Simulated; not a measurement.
# Tc of YbInCu4 (F-43m) from its phonons, part 2 of 2

What Tc do the phonons of YbInCu4 (F-43m) give, and how does it depend on μ*? The cell shown first is a relaxed one, from steps not shown here.

DFT PBEsol, scalar-relativistic, plane waves, PAW; PAW set soft_1.

So far, log mean phonon energy ħω_log (meV): step 2 (coupling and resistivity: q 2×2×2, k 6×6×6, scattering 8×8×8) 12.8.

## 3. Coupling and resistivity: scattering mesh 12×12×12

The next rung changes the scattering mesh, which samples the Fermi surface.

The input, input.yaml:

```yaml
crystal:
  lattice:
    - [0.0, 3.5520722312, 3.5520722312]
    - [3.5520722312, 0.0, 3.5520722312]
    - [3.5520722312, 3.5520722312, 0.0]
  atoms:
    - { symbol: Yb, position: [0.25, 0.25, 0.25] }
    - { symbol: In, position: [0.0, 0.0, 0.0] }
    - { symbol: Cu, position: [0.6254877182, 0.6254877182, 0.6254877182] }
    - { symbol: Cu, position: [0.1235368455, 0.6254877182, 0.6254877182] }
    - { symbol: Cu, position: [0.6254877182, 0.6254877182, 0.1235368455] }
    - { symbol: Cu, position: [0.6254877182, 0.1235368455, 0.6254877182] }
kpoints:
  mp_grid: { grid: [6, 6, 6] }
hamiltonian:
  xc: pbesol
  pseudopotentials: { kind: paw, paw: { folder: soft_1 }, xc_functional: pbe }
scf:
  occupations: { method: methfessel_paxton, width: 0.2 }
output:
  eigenvalues: true
phonons:
  method: dfpt
  qmesh: [2, 2, 2]
  temperatures: { t_max: 1000, t_step: 50 }
  qpath:
    path:
      - [[0.0, 0.0, 0.0], [-0.5, -0.5, 0.0], [-0.375, -0.375, 0.25]]
      - [[-0.375, 0.0, 0.375], [0.0, 0.0, 0.0], [0.0, 0.0, 0.5], [-0.5, -0.25, 0.25], [-0.5, -0.5, 0.0]]
    npoints: 10
  electrical_resistivity:
    mesh: [12, 12, 12]
    temperatures: [20.0, 50.0, 80.0, 100.0, 150.0, 200.0, 273.0, 300.0, 400.0, 500.0, 600.0, 800.0]
  superconductivity: { mesh: [12, 12, 12] }
```

On the command line:

```sh
$ dft run input.yaml --threads 8 --pin off --max-ram 20480MiB --backend cpu --events-out ev --progress --plain --runs-dir out
```

Numbers of over 12 decimals in the logs are rounded to 6 here.

What it wrote:

```text
[...]
Crystal: 6 atoms, lattice volume = 89.635 Å³
Basis set: ecut = 420 eV, 1807 PW (Γ), exchange–correlation on 72×72×72 points (8 copies of the dense FFT grid, shifted against one another)
Bands: 68, of which v1, the nominal top of the filled ones, is band 57 counted from 1 (56 counted from 0)
Symmetry: 24 space group operations
k-points: 16 of 216 (time reversal used)
[...]
SCF iter   1: F=—  HF=-45567.361872 eV  |F-HF|=—  |Δ(HF+E_count)|=         —  Δρ=3.55e-1  dr2=8.07e1  ethr=3.10e-3  ⟨swp⟩=5.7  Hψ=4580  notcnv=0
[...]
SCF iter  19: F=-45558.807067 eV  HF=-45558.807067 eV  |F-HF|=7.28e-12  |Δ(HF+E_count)|=  7.28e-12  S|Δr|=    0.00e0  Δρ=3.25e-8  dr2=1.30e-12  ethr=1.00e-12  ⟨swp⟩=6.1  Hψ=5302  notcnv=0
SCF 1 converged in 19 iterations: F = -45558.807067 eV  dr2 = 1.30e-12
[...]
NSCF: frozen V_eff on 16 k-points
[...]
SCF iter   1: F=—  HF=-45567.361872 eV  |F-HF|=—  |Δ(HF+E_count)|=         —  Δρ=3.55e-1  dr2=8.07e1  ethr=3.10e-3  ⟨swp⟩=5.7  Hψ=4580  notcnv=0
[...]
SCF iter  19: F=-45558.807067 eV  HF=-45558.807067 eV  |F-HF|=1.46e-11  |Δ(HF+E_count)|=    0.00e0  S|Δr|=    0.00e0  Δρ=3.25e-8  dr2=1.31e-12  ethr=1.00e-12  ⟨swp⟩=3.0  Hψ=2823  notcnv=0
SCF 2 converged in 19 iterations: F = -45558.807067 eV  dr2 = 1.31e-12
[...]
SCF converged after 19 iterations
[...]
Free energy (F): -45558.807067 eV
[...]
Internal energy: -45558.914521 eV  (E = F + TS)
E sigma→0 (E₀):  -45558.833931 eV
Entropy (-TS):   0.107454 eV (17.909 meV/atom)
Fermi energy:    15.972212 eV
[...]
--- Band table (eV; the first three rows and the last of 16) ---
  k-point 0: bands = [... 53 lower, 15.8143, 15.8143, 15.8143, 16.0391, 17.0074, 17.0074, 17.5631, 19.1313, ... 7 higher]
  k-point 1: bands = [... 53 lower, 15.7605, 15.8156, 15.8156, 16.0611, 17.1124, 17.1124, 18.0466, 19.3494, ... 7 higher]
  k-point 2: bands = [... 53 lower, 15.7677, 15.8505, 15.8505, 16.0543, 17.3625, 17.3625, 17.9911, 19.2754, ... 7 higher]
  k-point 15: bands = [... 53 lower, 15.7594, 15.7670, 15.7922, 16.2086, 17.5234, 18.3508, 18.8691, 19.4567, ... 7 higher]
[...]
ASR residual: 1.058e-5 → 0.000e0 eV/Å²; symmetrization residual: 2.528e-7 eV/Å²
  ASR residual per site (eV/Å²): 1.06e-5 4.29e-6 5.89e-6 5.89e-6 5.89e-6 5.89e-6
[...]
--- Phonons (arbitrary-q DFPT): 3 irreducible q on the 2×2×2 mesh ---
[...]
interpolated dispersion: 62 rows × 18 modes
[...]
--- Electrical resistivity: potentials and phonons of a 2×2×2 supercell ---
[...]
at the Fermi level of each mesh (of a tensor a third of its trace):
[...]
12×12×12                     2.0787              3.6750    0.1465    0.1726          13.262
          6×6×6                     1.8044              2.5912    0.0878    0.1359          13.343
          3×3×3                     5.0849              1.3364    0.0436    0.2039          13.681
  resistivity on the deck's mesh, µΩ·cm:
[...]
20.00     5.2212e-2              no     5.2212e-2     5.2212e-2     5.2212e-2       8.0740e-2         5.3076e-2
     50.00      1.0940e0              no      1.0940e0      1.0940e0      1.0940e0        1.3119e0          1.0761e0
     80.00      2.8837e0              no      2.8837e0      2.8837e0      2.8837e0        3.1879e0          2.8319e0
    100.00      4.1130e0              no      4.1130e0      4.1130e0      4.1130e0        4.4569e0          4.0407e0
    150.00      7.0094e0              no      7.0094e0      7.0094e0      7.0094e0        7.4979e0          6.8909e0
    200.00      9.6712e0              no      9.6712e0      9.6712e0      9.6712e0        1.0410e1          9.5076e0
    273.00      1.3314e1              no      1.3314e1      1.3314e1      1.3314e1        1.4611e1          1.3081e1
    300.00      1.4628e1              no      1.4628e1      1.4628e1      1.4628e1        1.6176e1          1.4369e1
    400.00      1.9479e1              no      1.9479e1      1.9479e1      1.9479e1        2.2129e1          1.9128e1
    500.00      2.4610e1              no      2.4610e1      2.4610e1      2.4610e1        2.8496e1          2.4160e1
    600.00      3.0127e1              no      3.0127e1      3.0127e1      3.0127e1        3.5327e1          2.9580e1
    800.00      4.2149e1              no      4.2149e1      4.2149e1      4.2149e1        5.0165e1          4.1454e1
[...]
vibrations of 8 cells: unjudged by the run; compare a larger repeat
[...]
--- Superconductivity: potentials and phonons of a 2×2×2 supercell ---
           mesh         λ    ħω_log (meV)  μ* declared at (meV)
       12×12×12    0.1465          13.262               15.402
          6×6×6    0.0878          13.343               15.572
          3×3×3    0.0436          13.681               15.573
  λ by the species' shares of the modes' patterns: Yb 0.0333, In 0.0293, Cu 0.0840
[...]
0.08      0.000         0.000    none_found    none_found    none_found    none_found     none_found
      0.10      0.000         0.000    none_found    none_found    none_found    none_found     none_found
      0.12      0.000         0.000    none_found    none_found    none_found    none_found     none_found
      0.13      0.000         0.000    none_found    none_found    none_found    none_found     none_found
      0.14          -             -    none_found    none_found    none_found    none_found     none_found
      0.16          -             -    none_found    none_found    none_found    none_found     none_found
      0.20          -             -    none_found    none_found    none_found    none_found     none_found
  none_found: no transition down to 0.1 K
[...]
vibrations of 8 cells: unjudged by the run; compare a larger repeat
[...]
```

Wall time 7.8 min (8 threads of Arm Neoverse V1, shared host); peak memory 6.8 GiB.

This step gave:

```
resistivity at 300 K                 : 14.63 μΩ cm
coupling constant λ                  : 0.1465
density of states at the Fermi level : 2.079 states/eV a spin and cell
log mean phonon energy ħω_log        : 13.26 meV
transport coupling constant λ_tr     : 0.1726, 0.1726, 0.1726 (xx, yy, zz)
Drude plasma energy                  : 3.675, 3.675, 3.675 eV (xx, yy, zz)
resistivity times mean free path     : 13.91, 13.91, 13.91 × 10⁻¹⁶ Ω m² (xx, yy, zz)
second-moment phonon energy ħω₂      : 15.40 meV
```

An empty cell: under 1 mK by a formula, or no transition down to the floor of the Eliashberg search. Transition temperatures:

| μ* | McMillan Tc (K) | Allen–Dynes Tc (K) |
| --- | --- | --- |
| 0.08 | - | - |
| 0.1 | - | - |
| 0.12 | - | - |
| 0.13 | - | - |
| 0.14 | - | - |
| 0.16 | - | - |
| 0.2 | - | - |

The Eliashberg function α²F has structure finer than the step of the table below, so its rows give means over 1 meV, whole bins alone (the curve runs from 0.132 to 33.6 meV). Peaks (meV: height): α²F 8.8: 0.0902, 12.2: 0.0886, 13.0: 0.0908, 13.8: 0.131, 15.7: 0.123, 16.7: 0.0941, 17.2: 0.0744; α²F tr 8.8: 0.108, 11.2: 0.0947, 12.2: 0.109, 13.0: 0.109, 13.8: 0.169, 15.7: 0.150, 16.7: 0.111.

Eliashberg function α²F against phonon energy; means over each step:

```
phonon energy (meV)      α²F   α²F tr
                  1   1.8e-5   2.6e-6
                  2   3.4e-4   2.2e-4
                  3  0.00132  0.00114
                  4  0.00287  0.00299
                  5  0.00494  0.00541
                  6  0.00843  0.00908
                  7   0.0151   0.0163
                  8   0.0375   0.0434
                  9   0.0547   0.0641
                 10  0.00535  0.00548
                 11   0.0510   0.0649
                 12   0.0712   0.0883
                 13   0.0778   0.0928
                 14   0.0914    0.108
                 15   0.0780   0.0898
                 16   0.0945    0.109
                 17   0.0745   0.0866
                 18   0.0543   0.0648
                 19   0.0503   0.0632
                 20   0.0592   0.0764
                 21   0.0281   0.0364
                 22   0.0193   0.0238
                 23   0.0328   0.0454
                 24   0.0230   0.0330
                 25   0.0328   0.0327
                 26   0.0250   0.0219
                 27   0.0137   0.0114
                 28  0.00266  0.00212
                 29  0.00761  0.00793
                 30   0.0117   0.0127
                 31   0.0132   0.0146
                 32  0.00781  0.00808
                 33  0.00310  0.00370
```

The Eliashberg function α²F has structure finer than the step of the table below, so its rows give means over 2 meV, whole bins alone (the curve runs from 0.132 to 33.6 meV). Peaks (meV: height): α²F 13.0: 0.0908, 13.8: 0.131, 15.7: 0.123, 16.7: 0.0941; Yb 8.8: 0.052, 10.9: 0.0374, 12.8: 0.0137, 16.5: 0.0196; In 8.8: 0.0288, 13.0: 0.0232, 14.1: 0.0314, 15.7: 0.0384; Cu 12.2: 0.0684, 13.8: 0.106, 15.7: 0.0699, 20.4: 0.0553.

The Eliashberg function α²F by phonon energy; means over each step:

| phonon energy (meV) | α²F | Yb | In | Cu |
| --- | --- | --- | --- | --- |
| 2 | 4.2e-4 | 1.3e-4 | 9.5e-5 | 1.8e-4 |
| 4 | 0.00291 | 0.00101 | 6.5e-4 | 0.00125 |
| 6 | 0.00883 | 0.00354 | 0.00203 | 0.00325 |
| 8 | 0.0422 | 0.0225 | 0.0121 | 0.00766 |
| 10 | 0.0203 | 0.0110 | 0.00549 | 0.00373 |
| 12 | 0.0725 | 0.0156 | 0.0127 | 0.0442 |
| 14 | 0.0808 | 0.00614 | 0.0184 | 0.0563 |
| 16 | 0.0895 | 0.0150 | 0.0271 | 0.0475 |
| 18 | 0.0559 | 0.00965 | 0.00865 | 0.0375 |
| 20 | 0.0549 | 0.00610 | 0.00365 | 0.0451 |
| 22 | 0.0203 | 7.7e-4 | 5.1e-4 | 0.0190 |
| 24 | 0.0253 | 6.7e-4 | 5.4e-4 | 0.0241 |
| 26 | 0.0270 | 1.2e-4 | 2.3e-4 | 0.0266 |
| 28 | 0.00565 | 0 | 0 | 0.00565 |
| 30 | 0.0116 | 0 | 0 | 0.0116 |
| 32 | 0.00817 | 0 | 0 | 0.00815 |

## 4. Outcome

| Property | Result |
| --- | --- |
| meshes | q 2×2×2, k 6×6×6, scattering 12×12×12 |
| coupling constant λ | 0.146 |
| log mean phonon energy ħω_log | 13.3 meV |

**Reading.** In the last run (PBEsol, q 2×2×2, k 6×6×6, scattering 12×12×12), with λ = 0.15 and ħω_log = 13.3 meV, Tc at μ* = 0.13 is under 1 mK by the formulas. In that run Allen and Dynes's formula gives no transition above 0.05 K at μ* = 0.10 or more. By the run's own test λ is not converged in the fine mesh: it moves by 40 % between the two finest, and by up to 90 % in the other runs. The run's transport test calls it not converged in the mesh; ρ(300 K) moves by 45 % in the component that moves most. These meshes are coarse. Over the runs, λ takes the values 0.275 and 0.146, in the order shown. In this family the pairing and the mass enhancement may come from spin or valence fluctuations and not from phonons. μ* is a typed number, phonons are harmonic, and spin fluctuations are left out; with λ this near or under μ*(1 + 0.62 λ), the formulas give Tc only to its order of magnitude, or none.

[Logs are printed without paths, hosts, clocks, repeated set-up lines and the standing remarks that a program may print on its own settings, such as how far it seeks lower states.]

[Hosts, paths, dates, database ids (printed as entryN), source tags and the programs' standing remarks are cut or masked in the printed files.]
